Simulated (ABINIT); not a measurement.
# CsHgF3 (Pm-3m): G0W0 with ABINIT, start to end, part 2 of 3

How does a plane-wave GW calculation on CsHgF3 (Pm-3m) run from the first input to the gap?

ABINIT 10.8.3; LDA and many-body steps on it, plane waves. Known limits of the many-body steps: not at the basis limit; d shell near the gap, gap tends to lie low; no spin-orbit coupling; coarse k mesh.

So far. Step 2 (Ground state): The gap is indirect, with the least direct gap 2.14 eV higher.

### Step 3. Bands along the symmetry lines

Level of this step: DFT, LDA, plane waves, norm-conserving pseudopotentials (ABINIT).

Levels along a band path, at the cheap level, show where the edges lie and whether the meshes to come will hold them.

Contents of run.abi:

```
acell 3*1.0 Angstrom
rprim 
  4.570000000000 0.000000000000 0.000000000000
  0.000000000000 4.570000000000 0.000000000000
  0.000000000000 0.000000000000 4.570000000000
ntypat 3
znucl 55 80 9
natom 5
typat 1 2 3 3 3
xred 
  0.000000000000 0.000000000000 0.000000000000
  0.500000000000 0.500000000000 0.500000000000
  0.000000000000 0.500000000000 0.500000000000
  0.500000000000 0.000000000000 0.500000000000
  0.500000000000 0.500000000000 0.000000000000
pp_dirpath "pseudos"
pseudos "Cs.upf, Hg.upf, F.upf"
ecut 36
iscf -2
irdden 1
kptopt 0
nkpt 50
kpt 
  0.00000000 0.00000000 0.00000000
  0.00000000 0.06250000 0.00000000
  0.00000000 0.12500000 0.00000000
  0.00000000 0.18750000 0.00000000
  0.00000000 0.25000000 0.00000000
  0.00000000 0.31250000 0.00000000
  0.00000000 0.37500000 0.00000000
  0.00000000 0.43750000 0.00000000
  0.00000000 0.50000000 0.00000000
  0.06250000 0.50000000 0.00000000
  0.12500000 0.50000000 0.00000000
  0.18750000 0.50000000 0.00000000
  0.25000000 0.50000000 0.00000000
  0.31250000 0.50000000 0.00000000
  0.37500000 0.50000000 0.00000000
  0.43750000 0.50000000 0.00000000
  0.50000000 0.50000000 0.00000000
  0.43750000 0.43750000 0.00000000
  0.37500000 0.37500000 0.00000000
  0.31250000 0.31250000 0.00000000
  0.25000000 0.25000000 0.00000000
  0.18750000 0.18750000 0.00000000
  0.12500000 0.12500000 0.00000000
  0.06250000 0.06250000 0.00000000
  0.00000000 0.00000000 0.00000000
  0.06250000 0.06250000 0.06250000
  0.12500000 0.12500000 0.12500000
  0.18750000 0.18750000 0.18750000
  0.25000000 0.25000000 0.25000000
  0.31250000 0.31250000 0.31250000
  0.37500000 0.37500000 0.37500000
  0.43750000 0.43750000 0.43750000
  0.50000000 0.50000000 0.50000000
  0.43750000 0.50000000 0.43750000
  0.37500000 0.50000000 0.37500000
  0.31250000 0.50000000 0.31250000
  0.25000000 0.50000000 0.25000000
  0.18750000 0.50000000 0.18750000
  0.12500000 0.50000000 0.12500000
  0.06250000 0.50000000 0.06250000
  0.00000000 0.50000000 0.00000000
  0.50000000 0.50000000 0.50000000
  0.50000000 0.50000000 0.43750000
  0.50000000 0.50000000 0.37500000
  0.50000000 0.50000000 0.31250000
  0.50000000 0.50000000 0.25000000
  0.50000000 0.50000000 0.18750000
  0.50000000 0.50000000 0.12500000
  0.50000000 0.50000000 0.06250000
  0.50000000 0.50000000 0.00000000
istwfk *1
nband 32
nbdbuf 2
tolwfr 1e-08
nstep 40
prtwf 0
prtvol 0
indata_prefix "in"
outdata_prefix "out"
tmpdata_prefix "tmp"
```

Command:

```
$ OMP_NUM_THREADS=1 mpirun -n 8 abinit run.abi > log
```

Numbers of over 12 decimals in the logs are rounded to 6 here.

What it wrote:

```text
.Version 10.8.3 of ABINIT. v10.8.2 released Aug 2026.

 Symmetries : space group Pm -3 m (#221); Bravais cP (primitive cubic)
[... echo of the input left out ...]
== DATASET  1 ==================================================================
-   mpi_nproc: 8, omp_nthreads: 1 (-1 if OMP is not activated)

--- !DatasetInfo
iteration_state: {dtset: 1, }
dimensions: {natom: 5, nkpt: 50, mband: 32, nsppol: 1, nspinor: 1, nspden: 1, mpw: 6704, }
cutoff_energies: {ecut:  36.0, pawecutdg:  -1.0, }
electrons: {nelect:   5.00000000E+01, charge:   0.00000000E+00, occopt:   1.00000000E+00, tsmear:   1.00000000E-02, }

 Real(R)+Recip(G) space primitive vectors, cartesian coordinates (Bohr,Bohr^-1):
 R(1)=  8.6360484  0.0000000  0.0000000  G(1)=  0.1157937  0.0000000  0.0000000
 R(2)=  0.0000000  8.6360484  0.0000000  G(2)=  0.0000000  0.1157937  0.0000000
 R(3)=  0.0000000  0.0000000  8.6360484  G(3)=  0.0000000  0.0000000  0.1157937
 Unit cell volume ucvol=  6.4408799E+02 bohr^3
 Angles (23,13,12)=  9.00000000E+01  9.00000000E+01  9.00000000E+01 degrees

 getcut: wavevector=  0.0000  0.0000  0.0000  ngfft=  48  48  48
         ecut(hartree)=     36.000   => boxcut(ratio)=   2.05783

--- Pseudopotential description ------------------------------------------------
- Cs Generated using ONCVPSP code by D. R. Hamann
- 55.00000   9.00000  201201                  znucl, zion, pspdat
12 -1012 3 -1 2328                            pspcod,pspxc,lmax,lloc,mmax
     nproj     2     2     2     2
  pspatm : epsatm=   21.68725381
         --- l  ekb(1:nproj) -->
             0    6.247599    0.778427
             1    6.343167    0.797067
             2    3.778962    0.917083
[...]
pspatm: atomic psp has been read  and splines computed

- Hg Generated using ONCVPSP code by D. R. Hamann
- 80.00000  20.00000  180309                  znucl, zion, pspdat
12 -1012 3 -1 1232                            pspcod,pspxc,lmax,lloc,mmax
     nproj     2     2     2     1
  pspatm : epsatm=   30.57019117
         --- l  ekb(1:nproj) -->
[...]
3    0.991314
 pspatm: atomic psp has been read  and splines computed

- F Generated using ONCVPSP code by D. R. Hamann
-  9.00000   7.00000  201202                  znucl, zion, pspdat
12 -1012 2 -1 824                             pspcod,pspxc,lmax,lloc,mmax
     nproj     2     2     1     0
  pspatm : epsatm=    4.94580260
         --- l  ekb(1:nproj) -->
[...]
2   -2.364936
 pspatm: atomic psp has been read  and splines computed

--------------------------------------------------------------------------------

================================================================================
 prteigrs : about to open file out_EIG
 Non-SCF case, kpt    1 (  0.00000  0.00000  0.00000), residuals and eigenvalues=
[...]
Non-SCF case, kpt   49 (  0.50000  0.50000  0.06250), residuals and eigenvalues=
[...]
4.4076E-01  4.4116E-01
 Non-SCF case, kpt   50 (  0.50000  0.50000  0.00000), residuals and eigenvalues=
[...]
8.4372E-03  8.4372E-03  1.5462E-02  1.5900E-02  1.6509E-02  1.6509E-02
  9.1291E-02  2.4179E-01  3.7687E-01  3.8819E-01  3.8819E-01  4.1998E-01
  4.3343E-01  4.3343E-01

--- !ResultsGS
iteration_state: {dtset: 1, }
comment   : Summary of ground state results
lattice_vectors:
- [  8.6360484,   0.0000000,   0.0000000, ]
- [  0.0000000,   8.6360484,   0.0000000, ]
- [  0.0000000,   0.0000000,   8.6360484, ]
lattice_lengths: [   8.63605,    8.63605,    8.63605, ]
lattice_angles: [ 90.000,  90.000,  90.000, ] # degrees, (23, 13, 12)
lattice_volume:   6.4408799E+02
convergence: {deltae:  0.000E+00, res2:  0.000E+00, residm:  9.994E-09, diffor:  0.000E+00, }
etotal    :  -2.63997381E+02
entropy   :   0.00000000E+00
fermie    :   9.12950212E-02
cartesian_stress_tensor: null
pressure_GPa: null
xred      :
- [  0.0000E+00,   0.0000E+00,   0.0000E+00, Cs]
- [  5.0000E-01,   5.0000E-01,   5.0000E-01, Hg]
- [  0.0000E+00,   5.0000E-01,   5.0000E-01,  F]
- [  5.0000E-01,   0.0000E+00,   5.0000E-01,  F]
- [  5.0000E-01,   5.0000E-01,   0.0000E+00,  F]
cartesian_forces: null
force_length_stats: {min: null, max: null, mean: null, }

 Integrated electronic density in atomic spheres:
 ------------------------------------------------
 Atom  Sphere_radius  Integrated_density
[...]
================================================================================

 ----iterations are completed or convergence reached----

 Mean square residual over all n,k,spin=   65.416E-10; max=  99.945E-10
 reduced coordinates (array xred) for    5 atoms
[...]
0.500000000000      0.000000000000      0.500000000000
       0.500000000000      0.500000000000      0.000000000000

 cartesian coordinates (angstrom) at end:
    1      0.000000     0.000000     0.000000
    2      2.285000     2.285000     2.285000
    3      0.000000     2.285000     2.285000
    4      2.285000     0.000000     2.285000
    5      2.285000     2.285000     0.000000
 length scales=  1.889726125908  1.889726125908  1.889726125908 bohr
              =  1.000000000000  1.000000000000  1.000000000000 angstroms
 prteigrs : about to open file out_EIG
 Eigenvalues (hartree) for nkpt=  50  k points:
 kpt#   1, nband= 32, wtk=  1.00000, kpt=  0.0000  0.0000  0.0000 (reduced coord)
[...]
kpt#   2, nband= 32, wtk=  1.00000, kpt=  0.0000  0.0625  0.0000 (reduced coord)
[...]
kpt#   3, nband= 32, wtk=  1.00000, kpt=  0.0000  0.1250  0.0000 (reduced coord)
[...]
kpt#  49, nband= 32, wtk=  1.00000, kpt=  0.5000  0.5000  0.0625 (reduced coord)
[...]
kpt#  50, nband= 32, wtk=  1.00000, kpt=  0.5000  0.5000  0.0000 (reduced coord)
[...]
-0.04549   -0.02266    0.00844    0.00844    0.01546    0.01590    0.01651    0.01651
   0.09129    0.24179    0.37687    0.38819    0.38819    0.41998    0.43343    0.43343

== END DATASET(S) ==============================================================
================================================================================

 -outvars: echo values of variables after computation  --------
            nband          32
             nkpt          50
          spgroup         221
 [... the other variables as echoed above ...]

 Calculation completed.
```

Run time: 96 s. Hardware: 8 MPI ranks of Arm Neoverse N1, shared host; peak memory 0.7 GiB.

Numbers from this step:

- gap: 0.4449 eV
- k of the valence top: 0.5, 0.5, 0.25
- k of the conduction bottom: 0, 0, 0
- least direct gap: 2.582 eV

The gap is 0.445 eV, as in the run before at this level.

Electronic bands along the path, in eV, zero at the top of the highest filled band:

```
    point  band 22  band 23  band 24  band 25  band 26  band 27  band 28  band 29
        Γ    -2.41    -2.14    -2.14    -2.14     0.44     6.45     6.45     7.64
  halfway    -2.39    -2.28    -2.05    -2.05     1.64     6.71     6.81     8.13
        X    -2.45    -2.03    -1.89    -1.89     3.10     6.10     7.21     8.40
  halfway    -2.24    -1.96    -1.96    -0.79     3.48     6.74     7.82     8.08
        M    -2.05    -2.04    -2.04     0.00     4.09     7.77     8.08     8.08
  halfway    -2.22    -2.21    -2.11    -1.27     2.37     6.92     7.62     8.03
        Γ    -2.41    -2.14    -2.14    -2.14     0.44     6.45     6.45     7.64
  halfway    -2.03    -2.03    -1.29    -1.29     2.90     7.42     7.42     8.03
        R    -1.68    -1.68     0.00     0.00     5.38     5.92     5.92     5.92
  halfway    -2.03    -1.83    -1.33    -0.61     3.82     6.80     7.11     8.40
        X    -2.45    -2.03    -1.89    -1.89     3.10     6.10     7.21     8.40
jump to R    -1.68    -1.68     0.00     0.00     5.38     5.92     5.92     5.92
  halfway    -1.83    -1.83    -1.06     0.00     4.42     6.69     6.69     7.40
        M    -2.05    -2.04    -2.04     0.00     4.09     7.77     8.08     8.08
```

### Step 4. Empty states on the mesh, 2×2×2 mesh, 96 bands

The sums over transitions need many empty states on a uniform mesh; this step solves for them.

Contents of run.abi:

```
acell 3*1.0 Angstrom
rprim 
  4.570000000000 0.000000000000 0.000000000000
  0.000000000000 4.570000000000 0.000000000000
  0.000000000000 0.000000000000 4.570000000000
ntypat 3
znucl 55 80 9
natom 5
typat 1 2 3 3 3
xred 
  0.000000000000 0.000000000000 0.000000000000
  0.500000000000 0.500000000000 0.500000000000
  0.000000000000 0.500000000000 0.500000000000
  0.500000000000 0.000000000000 0.500000000000
  0.500000000000 0.500000000000 0.000000000000
pp_dirpath "pseudos"
pseudos "Cs.upf, Hg.upf, F.upf"
ecut 36
ngkpt 2 2 2
nshiftk 1
shiftk 0 0 0
kptopt 1
chksymbreak 0
iscf -2
irdden 1
istwfk *1
nband 96
nbdbuf 8
tolwfr 1e-09
nstep 60
prtvol 0
indata_prefix "in"
outdata_prefix "out"
tmpdata_prefix "tmp"
```

Command:

```
$ OMP_NUM_THREADS=2 mpirun -n 4 abinit run.abi > log
```

What it wrote:

```text
.Version 10.8.3 of ABINIT. v10.8.2 released Aug 2026.

 Symmetries : space group Pm -3 m (#221); Bravais cP (primitive cubic)
[... echo of the input left out ...]
== DATASET  1 ==================================================================
-   mpi_nproc: 4, omp_nthreads: 2 (-1 if OMP is not activated)

--- !DatasetInfo
iteration_state: {dtset: 1, }
dimensions: {natom: 5, nkpt: 4, mband: 96, nsppol: 1, nspinor: 1, nspden: 1, mpw: 6704, }
cutoff_energies: {ecut:  36.0, pawecutdg:  -1.0, }
electrons: {nelect:   5.00000000E+01, charge:   0.00000000E+00, occopt:   1.00000000E+00, tsmear:   1.00000000E-02, }

 Real(R)+Recip(G) space primitive vectors, cartesian coordinates (Bohr,Bohr^-1):
 R(1)=  8.6360484  0.0000000  0.0000000  G(1)=  0.1157937  0.0000000  0.0000000
 R(2)=  0.0000000  8.6360484  0.0000000  G(2)=  0.0000000  0.1157937  0.0000000
 R(3)=  0.0000000  0.0000000  8.6360484  G(3)=  0.0000000  0.0000000  0.1157937
 Unit cell volume ucvol=  6.4408799E+02 bohr^3
 Angles (23,13,12)=  9.00000000E+01  9.00000000E+01  9.00000000E+01 degrees

 getcut: wavevector=  0.0000  0.0000  0.0000  ngfft=  48  48  48
         ecut(hartree)=     36.000   => boxcut(ratio)=   2.05783

--- Pseudopotential description ------------------------------------------------
- Cs Generated using ONCVPSP code by D. R. Hamann
- 55.00000   9.00000  201201                  znucl, zion, pspdat
12 -1012 3 -1 2328                            pspcod,pspxc,lmax,lloc,mmax
     nproj     2     2     2     2
  pspatm : epsatm=   21.68725381
         --- l  ekb(1:nproj) -->
             0    6.247599    0.778427
             1    6.343167    0.797067
             2    3.778962    0.917083
[...]
pspatm: atomic psp has been read  and splines computed

- Hg Generated using ONCVPSP code by D. R. Hamann
- 80.00000  20.00000  180309                  znucl, zion, pspdat
12 -1012 3 -1 1232                            pspcod,pspxc,lmax,lloc,mmax
     nproj     2     2     2     1
  pspatm : epsatm=   30.57019117
         --- l  ekb(1:nproj) -->
[...]
3    0.991314
 pspatm: atomic psp has been read  and splines computed

- F Generated using ONCVPSP code by D. R. Hamann
-  9.00000   7.00000  201202                  znucl, zion, pspdat
12 -1012 2 -1 824                             pspcod,pspxc,lmax,lloc,mmax
     nproj     2     2     1     0
  pspatm : epsatm=    4.94580260
         --- l  ekb(1:nproj) -->
[...]
2   -2.364936
 pspatm: atomic psp has been read  and splines computed

--------------------------------------------------------------------------------

================================================================================
 prteigrs : about to open file out_EIG
 Non-SCF case, kpt    1 (  0.00000  0.00000  0.00000), residuals and eigenvalues=
  5.98E-10  3.53E-10  4.34E-10  5.64E-10  1.75E-10  3.02E-10  5.83E-10  4.98E-10
  1.38E-10  6.78E-10  9.34E-10  1.55E-10  2.66E-10  6.64E-10  1.15E-10  9.14E-10
  1.91E-10  2.24E-10  8.73E-10  6.92E-10  8.46E-10  9.91E-10  2.05E-10  2.56E-10
[...]
-4.0506E+00 -2.1481E+00 -2.1481E+00 -2.1481E+00 -6.8346E-01 -6.7148E-01
 -6.7148E-01 -6.0483E-01 -1.2760E-01 -1.2760E-01 -1.2760E-01 -6.9778E-02
 -6.9778E-02 -6.9778E-02 -5.1170E-02 -5.1170E-02 -4.6449E-02 -4.6449E-02
[...]
1.4411E+00  1.4658E+00  1.4658E+00  1.4658E+00  1.4983E+00  1.4983E+00
  1.4983E+00  1.5205E+00  1.5205E+00  1.5205E+00  1.5865E+00  1.5881E+00
 prteigrs : prtvol=0 or 1, do not print more k-points.

--- !ResultsGS
iteration_state: {dtset: 1, }
comment   : Summary of ground state results
lattice_vectors:
- [  8.6360484,   0.0000000,   0.0000000, ]
- [  0.0000000,   8.6360484,   0.0000000, ]
- [  0.0000000,   0.0000000,   8.6360484, ]
lattice_lengths: [   8.63605,    8.63605,    8.63605, ]
lattice_angles: [ 90.000,  90.000,  90.000, ] # degrees, (23, 13, 12)
lattice_volume:   6.4408799E+02
convergence: {deltae:  0.000E+00, res2:  0.000E+00, residm:  9.918E-10, diffor:  0.000E+00, }
etotal    :  -2.63997381E+02
entropy   :   0.00000000E+00
fermie    :   9.12950212E-02
cartesian_stress_tensor: null
pressure_GPa: null
xred      :
- [  0.0000E+00,   0.0000E+00,   0.0000E+00, Cs]
- [  5.0000E-01,   5.0000E-01,   5.0000E-01, Hg]
- [  0.0000E+00,   5.0000E-01,   5.0000E-01,  F]
- [  5.0000E-01,   0.0000E+00,   5.0000E-01,  F]
- [  5.0000E-01,   5.0000E-01,   0.0000E+00,  F]
cartesian_forces: null
force_length_stats: {min: null, max: null, mean: null, }

 Integrated electronic density in atomic spheres:
 ------------------------------------------------
 Atom  Sphere_radius  Integrated_density
[...]
================================================================================

 ----iterations are completed or convergence reached----

 Mean square residual over all n,k,spin=   50.557E-11; max=  99.180E-11
 reduced coordinates (array xred) for    5 atoms
[...]
0.500000000000      0.000000000000      0.500000000000
       0.500000000000      0.500000000000      0.000000000000

 cartesian coordinates (angstrom) at end:
    1      0.000000     0.000000     0.000000
    2      2.285000     2.285000     2.285000
    3      0.000000     2.285000     2.285000
    4      2.285000     0.000000     2.285000
    5      2.285000     2.285000     0.000000
 length scales=  1.889726125908  1.889726125908  1.889726125908 bohr
              =  1.000000000000  1.000000000000  1.000000000000 angstroms
 prteigrs : about to open file out_EIG
 Eigenvalues (hartree) for nkpt=   4  k points:
 kpt#   1, nband= 96, wtk=  0.12500, kpt=  0.0000  0.0000  0.0000 (reduced coord)
[...]
1.41002    1.41002    1.44114    1.44114    1.44114    1.46576    1.46576    1.46576
   1.49834    1.49834    1.49834    1.52051    1.52052    1.52052    1.58653    1.58812
 prteigrs : prtvol=0 or 1, do not print more k-points.

== END DATASET(S) ==============================================================
================================================================================

 -outvars: echo values of variables after computation  --------
            nband          96
             nkpt           4
          spgroup         221
 [... the other variables as echoed above ...]

 Calculation completed.
```

Wall time 41 s (4 MPI ranks); peak memory 0.34 GiB; 3.7 min of CPU time.

Numbers from this step:

```yaml
gap: 0.4452 eV
k_of_the_valence_top: 0.5, 0.5, 0
k_of_the_conduction_bottom: 0, 0, 0
least_direct_gap: 2.582 eV
k_points_computed: 4
lowest_point_of_the_top_converged_band_above_the_valence_top: 37.40 eV
```

On this mesh the gap is 0.445 eV.

### Step 5. Screening, 2×2×2 mesh, 88 bands, screening to 106.1 eV

The RPA dielectric matrix is built and inverted for each q.

This step: RPA screening on LDA, plane waves, norm-conserving pseudopotentials.

run.abi, as its differences from that of step 4:

```diff
@@ -23,10 +23,11 @@
 chksymbreak 0
-iscf -2
-irdden 1
 istwfk *1
-nband 96
-nbdbuf 8
-tolwfr 1e-09
-nstep 60
-prtvol 0
+occopt 1
+irdwfk 1
+optdriver 3
+nband 88
+ecuteps 3.9
+inclvkb 2
+awtr 1
+symchi 1
 indata_prefix "in"
```

Command:

```
$ OMP_NUM_THREADS=1 mpirun -n 8 abinit run.abi > log
```

What it wrote:

```text
.Version 10.8.3 of ABINIT. v10.8.2 released Aug 2026.

 Symmetries : space group Pm -3 m (#221); Bravais cP (primitive cubic)
[... echo of the input left out ...]
== DATASET  1 ==================================================================
-   mpi_nproc: 8, omp_nthreads: 1 (-1 if OMP is not activated)

--- !DatasetInfo
iteration_state: {dtset: 1, }
dimensions: {natom: 5, nkpt: 4, mband: 88, nsppol: 1, nspinor: 1, nspden: 1, mpw: 6704, }
cutoff_energies: {ecut:  36.0, pawecutdg:  -1.0, }
electrons: {nelect:   5.00000000E+01, charge:   0.00000000E+00, occopt:   1.00000000E+00, tsmear:   1.00000000E-02, }

 SCREENING: Calculation of the susceptibility and dielectric matrices

 Based on a program developped by R.W. Godby, V. Olevano, G. Onida, and L. Reining.
 Incorporated in ABINIT by V. Olevano, G.-M. Rignanese, and M. Torrent.
.Using double precision arithmetic ; gwpc =  8

[... cell and pseudopotentials left out ...]
--------------------------------------------------------------------------------

 ==== K-mesh for the wavefunctions ====
 Number of points in the irreducible wedge :     4
[... list of points left out ...]
 Together with 48 symmetry operations and time-reversal symmetry
 yields     8 points in the full Brillouin Zone.

 ==== Q-mesh for the screening function ====
 Number of points in the irreducible wedge :     4
[... list of points left out ...]
 Together with 48 symmetry operations and time-reversal symmetry
 yields     8 points in the full Brillouin Zone.

 setmesh: FFT mesh size selected  =    32x   32x   32
          total number of points  =        32768

 vcoul_init : cutoff-mode = AUXILIARY_FUNCTION
 q-points for optical limit:   1
     1)      0.000010    0.000020    0.000030

- screening: taking advantage of time-reversal symmetry
- Maximum band index for partially occupied states nbvw = 25
- Remaining bands to be divided among processors   nbcw = 63
- Number of bands treated by each node ~7

 Number of electrons calculated from density =   50.0000; Expected =   50.0000
 average of density, n =  0.077629
 r_s =    1.4542
 omega_plasma =   26.8762 [eV]

 calculating chi0 at frequencies [eV] :
  1    0.000000E+00    0.000000E+00
  2    0.000000E+00    2.687621E+01

--------------------------------------------------------------------------------
  q-point number  1        q = ( 0.000000, 0.000000, 0.000000) [r.l.u.]
--------------------------------------------------------------------------------
[... chi0 elements left out ...]
 For q-point:  0.000010 0.000020 0.000030
  dielectric constant =   3.3567
  dielectric constant without local fields =   3.6032

  Average fulfillment of the sum rule on Im[epsilon] for q-point    1 :     38.82  [%]
[... wings left out ...]
  q-point number  2        q = ( 0.500000, 0.000000, 0.000000) [r.l.u.]
--------------------------------------------------------------------------------
[... chi0 elements left out ...]
  Average fulfillment of the sum rule on Im[epsilon] for q-point    2 :     48.31  [%]

 [... 2 further q-points ...]
```

It took 21 s on 8 MPI ranks; peak memory 1.7 GiB; 2.8 min of CPU time.

This step gave:

- ε∞ with local fields, on this mesh, along the program's q direction: 3.357
- the same without local fields: 3.603
- plasma frequency: 26.88 eV
- plane waves in the screening matrix: 251

Local fields lower ε∞ by 7 %. On a Γ-centred mesh this coarse the value itself is usually too large, while a short band sum pulls it down.

(Part 2 of 3 ends here.)

[Paths, hosts, dates, memory and timing lines, banners, echoed tables and standing remarks are left out of the program output.]

[Logs are printed without paths, hosts, clocks, repeated set-up lines and the standing remarks that a program may print on its own settings, such as how far it seeks lower states.]

[Runs of the session that timed out or met a known fault of the program may be left out.]

[Hosts, paths, dates, database ids (printed as entryN), source tags and the programs' standing remarks are cut or masked in the printed files.]

[G0W0 gaps are taken among the corrected bands and points alone; a level outside them can change the order at an edge.]

[Where the unnamed code stands beside ABINIT at settings called matched, ABINIT's density can come from a denser mesh and the files from another edition; pairs whose starting gaps differed by over 0.03 eV were left out, so agreement reads better than it is.]
